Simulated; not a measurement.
# Charge state 0 of V_O (site 1) in ZrO2 (Pca2_1), part 2 of 2

Aim: the structure, spin and electronic states of V_O (site 1) in ZrO2 (Pca2_1) with charge 0. The model is a cell of 96 host atoms with 1 O taken out.

Plane-wave PAW DFT, PBEsol; relaxation and single points of a defect supercell.

So far: The starting structure; Geometry, PBEsol.

## 3. Single point

Level of this step: plane-wave PAW DFT, PBEsol; single point of a neutral defect supercell on the structure relaxed with PBEsol; PAW set soft_1.

Defect states can disperse in a cell of this size, so the energy is taken again at a 2×2×2 shifted mesh, on the relaxed structure. This run also reports how far each state near the gap is spread.

The sampling is now a 2×2×2 shifted mesh.

File q0.point/input.yaml:

```yaml
crystal:
  checkpoint: "../q0.relax.run"
  host: checkpoint
basis:
  ecutwfc: 420
  xc_grid: 2
hamiltonian:
  xc: pbesol
  pseudopotentials: { kind: paw, paw: { folder: soft_1 }, xc_functional: pbe }
kpoints:
  mp_grid: { grid: [2, 2, 2], shift: [0.5, 0.5, 0.5] }
scf:
  occupations: { method: fermi_dirac, width: 0.01 }
  max_iter: 80
output:
  forces: true
  eigenvalues: true
  charged_corrections:
    epsilon: [5.41, 5.73, 5.43]
    static_epsilon: [22.67, 29.02, 27.41]
    defect_position: [0.548941, 0.534978, 0.554299]
  eigenstates: { localisation: true }
  populations: true
  band_densities: [{ bands: [v1, v1] }, { bands: [c1, c1] }]
  write_density: true
  write_potential: true
  volumetric_format: npy
checkpoint:
  read: "../q0.relax.run"
  write: "../q0.point.run"
  compress: false
  write_wavefunctions: false
  write_every: 100000
```

Started as:

```console
$ dft run input.yaml --threads 8 --pin off --max-ram 15073MiB --backend cpu --events-out ev --progress --plain --runs-dir out
```

Numbers of over 12 decimals in the logs are rounded to 6 here.

The program printed:

```text
[...]
crystal.checkpoint: the structure is that of <dir>, a `relax` run, at its step 6: its result, under pbesol at a charge of 0 e; 95 atoms read, 0 with a starting moment; crystal.structure_sha256 for this input is
[...]
Crystal: 95 atoms, lattice volume = 1076.888 Å³
Basis set: ecut = 420 eV, 21045 PW (Γ), exchange–correlation on 144×160×144 points (8 copies of the dense FFT grid, shifted against one another)
Bands: 476, of which v1, the nominal top of the filled ones, is band 381 counted from 1 (380 counted from 0)
Symmetry: 1 space group operations
[...]
k-points: 4 of 8 (time reversal used)
[...]
Stability of the state it starts from, as read at its close in the unpolarized treatment: not read negative (Ritz values of 1 − χ₀K, real part plus size of imaginary part, from 1.1 to 1.8, by its mixing steps under no symmetry)
[...]
iter 1 solved again at ethr=4.99e-8 eV; its pass at ethr=3.10e-3 eV (dr2=3.80e-4 eV) is discarded
[...]
SCF iter   5: F=-167619.587522 eV  HF=-167619.587522 eV  |F-HF|=1.69e-8  |Δ(HF+E_count)|=   7.70e-8  Δρ=2.46e-6  dr2=6.45e-8  ethr=1.31e-11  ⟨swp⟩=10.5  Hψ=11175  notcnv=0
SCF 1 converged in 5 iterations: F = -167619.587522 eV  dr2 = 6.45e-8
[...]
SCF converged after 5 iterations
Free energy (F): -167619.587522 eV
[...]
Internal energy: -167619.587522 eV  (E = F + TS)
E sigma→0 (E₀):  -167619.587522 eV
Fermi energy:    14.344072 eV
[...]
--- Forces (eV/Å), atoms counted from 1 ---
  atom   1  Zr    -0.00250899     0.00308312     0.01006490
  atom   2  Zr    -0.00094207     0.00068035    -0.00152391
  [... 1 atom left out ...]
  atom   4  Zr    -0.00680706     0.01379269    -0.01661929
  [... 37 atoms left out ...]
  atom  42  O      0.01188835     0.01063084     0.00719522
  [... 5 atoms left out ...]
  atom  48  O      0.00918834    -0.00629461    -0.00241379
  [... 12 atoms left out ...]
  atom  61  O     -0.00791712    -0.00608421     0.01918764
  [... 15 atoms left out ...]
  atom  77  Zr    -0.00066272     0.01119506     0.00673280
  [... 1 atom left out ...]
  atom  79  Zr     0.00634058    -0.01336213     0.01073792
  [... 5 atoms left out ...]
  atom  85  O     -0.00178648     0.00121045    -0.00415032
  [... 4 atoms left out ...]
  atom  90  O     -0.00635143     0.01030004     0.00624157
  atom  91  O      0.00329803    -0.02480605     0.00229248
  atom  92  O     -0.00276674     0.00560059     0.00312572
  [... 3 atoms left out ...]
  max |Σ_I F_I| component: 4.05e-5 eV/Å
--- Band table (eV) ---
[...]
[... further k-points left out ...]
--- Löwdin populations: 95 sites ---
  site symbol       q [e]
     0     Zr     10.5762
     1     Zr     10.5738
  [... 1 atom left out ...]
     3     Zr     10.7667
  [... 37 atoms left out ...]
    41      O      6.6591
  [... 5 atoms left out ...]
    47      O      6.6589
  [... 12 atoms left out ...]
    60      O      6.6502
  [... 15 atoms left out ...]
    76     Zr     10.7462
  [... 1 atom left out ...]
    78     Zr     10.7514
  [... 5 atoms left out ...]
    84      O      6.6494
  [... 4 atoms left out ...]
    89      O      6.6537
    90      O      6.6565
    91      O      6.6562
  [... 3 atoms left out ...]
  spilling = 0.004254 (of n_electrons = 762.000000)
--- Band densities, each state counted as filled ---
  window                                       electrons  max residual (eV)  cut levels
  bands: [v1, v1]                               2.000000             3.5e-9           0
  bands: [c1, c1]                               2.000000             1.3e-4           0
```

Run time: 2.2 min. Hardware: 8 threads of Arm Neoverse V1, shared host; peak memory 8.4 GiB; 17 min of CPU time.

Under PBEsol at a 2×2×2 shifted mesh the largest force component on this structure is 0.02 eV/Å.

From eigenstates.tsv, first k-point; energies on the run's zero. The participation number counts the atoms that a state is spread over, of 95; bands count from 0.

```tsv
spin	band	energy (eV)	occupation	participation	largest share on	share
both	375	10.736	2.00	23.8	O46	0.08
both	376	10.779	2.00	24.4	O35	0.10
both	377	10.811	2.00	37.4	O69	0.07
both	378	10.884	2.00	26.0	O69	0.09
both	379	10.929	2.00	28.4	O22	0.07
both	380	13.793	2.00	9.6	Zr79	0.20
both	381	14.901	0.00	30.9	Zr79	0.09
both	382	14.979	0.00	55.5	Zr29	0.04
both	383	15.014	0.00	44.6	Zr79	0.05
both	384	15.053	0.00	51.0	Zr79	0.05
both	385	15.079	0.00	50.4	Zr79	0.05
```

Under PBEsol at the first k-point of a 2×2×2 shifted mesh, the highest filled state is spread over 10 of 95 atoms, and the lowest empty one, 1.11 eV above it, is spread over 31 of 95 atoms.

Valence electrons by atom (Löwdin), nearest atoms first, with the excess over far atoms of the same element, which can also hold differences between inequivalent host sites (the log counts sites from 0):

```tsv
atom	distance from the centre (Å)	electrons	excess
Zr79	2.05	10.751	0.174
Zr4	2.18	10.767	0.190
Zr77	2.18	10.746	0.169
O91	2.45	6.656	-0.006
O42	2.64	6.659	-0.004
O90	2.68	6.654	-0.009
O92	2.80	6.656	-0.007
O48	2.81	6.659	-0.004
```

Smooth density of the highest filled band in the bc plane at fractional x = 0.549, through the centre, with atoms of Zr and O within 0.45 Å of it.

Ten steps, logarithmic in the rise over the least value, from '_' (0.00 Å⁻³) to '@' (0.15 Å⁻³), each cell a mean:
```
______________..________________________________________________
________________________________....____________________________
______________________________..::--::..________________________
__________..____________..______..::::..__________....__..::..__
__________..__....______________________________..::..__......__
____________::++--____________..::------::______..::..__________
____________==++--::--..==::..==++++++++==..__..________________
____________....--##%%****==++##########**==__::..______________
______________..++@@@@####++%%@@@@%%%%%%##++..::::..____________
______________..==**##****##@@@@@@@@@@@@%%**..--::______________
____________....__..--**==**@@@@@@@@@@@@##++..--::__..__________
____________..::....::::::**%%@@@@@@@@%%##==::==--==--::..______
____________....________::++##%%%%@@@@%%**::....==++==--::______
__________......________..--++**##%%##**--__..__::------..::::..
__________________________..--======--------::________..::----..
______________________________..__..==++==--::______........____
______________________......______..::--::....__________....____
______________________......____________________............____
______________________....______________________..........______
______________________....__________________________..__________
__________________________________________....__________________
________________________..______......____....__________________
______________________....______..::::__________________________
__________________________________....__________..______________
```
Columns run along b (11.4 Å), rows up along c (10.1 Å). Atoms in or near the plane, at fractional coordinates: Zr at (0.86, 0.37), Zr at (0.37, 0.12), O at (0.97, 0.05), O at (0.53, 0.05), O at (0.23, 0.00), Zr at (0.87, 0.87), Zr at (0.36, 0.62), O at (0.96, 0.55), O at (0.76, 0.50), O at (0.23, 0.50).

Smooth density of the lowest empty band in the bc plane at fractional x = 0.549, through the centre, with atoms of Zr and O within 0.45 Å of it.

Ten steps, logarithmic in the rise over the least value, from '0' (0.00 Å⁻³) to '9' (0.12 Å⁻³), each cell a mean:
```
00000012201232101221000011011100
00000000012221012443210000111111
00000000122210013555431000122332
00000000111100012334321001222332
00000100000110000233200012222221
00000101024542013455410112221100
00000001047872245566531320000000
00111001038984655566653110000000
01222101246767755556775200000000
01222110367676322234554210000000
00012344123798642111111110000000
00001354103688765443210231000000
00000023113566666654310231012100
00000122002345556654210111112210
00000010001122344433432111232221
00000000000000011125542100122110
00000000000122100013321000122210
00000000012332000000000011122100
00000000024542000000000011111100
00111000025652110000121000000000
00121100013444310001343100000000
00122110023344102211333000000000
00112221111465312321121000000011
00001232201454201420000010000000
```
Columns run along b (11.4 Å), rows up along c (10.1 Å). Atoms in or near the plane, at fractional coordinates: Zr at (0.86, 0.37), Zr at (0.37, 0.12), O at (0.97, 0.05), O at (0.53, 0.05), O at (0.23, 0.00), Zr at (0.87, 0.87), Zr at (0.36, 0.62), O at (0.96, 0.55), O at (0.76, 0.50), O at (0.23, 0.50).

Electrostatic potential energy in the bc plane at fractional x = 0.549, through the centre, with atoms of Zr and O within 0.45 Å of it. With pseudopotentials it is smooth inside the atoms' cores, unlike the true potential.

Ten even steps from '0' (-41 eV) to '9' (17 eV), each cell a mean:
```
99999843599999999888998547876789
99999988999999999877889988521258
99999999999999998765789997300037
99999999999999999766789997400037
99999977999999999887899988743478
99999744799999999999999668887889
99999855787667899999998779999999
99889999862002689999888899999999
98888999840000589999887899999999
58889999851000589999888899999964
37999865774224799999998679999842
69999732488778999999997337999864
99999743599999999999998447876788
99999988899999999877889888521258
99999999999999998766789997200037
99999999999999999866789997300048
99999977999999999888899988643479
99999744799999999999999768887899
99999855887667899999998779999999
99889999873002689999888899999999
98888999850000489899877899999999
58889999851000574358887899999974
37999965774224762037988778999842
69999732488778984358998436999964
```
Columns run along b (11.4 Å; values clipped at the 3rd and 97th percentile), rows up along c (10.1 Å). Atoms in or near the plane, at fractional coordinates: Zr at (0.86, 0.37), Zr at (0.37, 0.12), O at (0.97, 0.05), O at (0.53, 0.05), O at (0.23, 0.00), Zr at (0.87, 0.87), Zr at (0.36, 0.62), O at (0.96, 0.55), O at (0.76, 0.50), O at (0.23, 0.50).

## 4. Results

| Quantity | Value |
| --- | --- |
| charge | 0 |
| total moment | none, the run has no spin polarisation |
| energy gained in the first finished relaxation of this state as set up | 1.86 eV, from the randomly displaced start |
| largest displacement from the ideal sites | 0.09 Å |
| atoms nearest to the centre | Zr 2.05, Zr 2.18, Zr 2.18, O 2.45, O 2.64, O 2.68 Å |
| highest filled state at the first k-point | spread over 10 of 95 atoms |
| lowest empty state at the first k-point | 1.11 eV above it, spread over 31 of 95 atoms |

In words: At charge 0 the cell relaxes by 1.86 eV from its start (a figure that depends in part on that start) in its first finished relaxation; after the last one (PBEsol) atoms stand up to 0.09 Å from the ideal sites; at the first k-point the highest filled state is spread over 10 of 95 atoms and the lowest empty one lies 1.11 eV above it. place-levels (PBEsol) holds charge 0 at 0 μB, and puts (+1/0) at 2.94 eV and (0/−1) at 3.75 eV above the valence top, with a gap of 3.86 eV. The energy fell by 1.863 eV from the randomly displaced start; against the sites as typed, O91 ends farthest off, by 0.09 Å, once the mean shift is taken out. Limits: PBEsol makes the gap too small and tends to spread out bound carriers.

[Logs are printed without paths, hosts, clocks, repeated set-up lines and the standing remarks that a program may print on its own settings, such as how far it seeks lower states.]

[Hosts, paths, dates, database ids (printed as entryN), source tags and the programs' standing remarks are cut or masked in the printed files.]

[A defect's name tells the site on which it was built; relaxed atoms can leave that site.]

[For some hosts the program warned that the k-mesh of the response run may be too coarse for force constants and the static dielectric constant; such warnings are not shown here.]
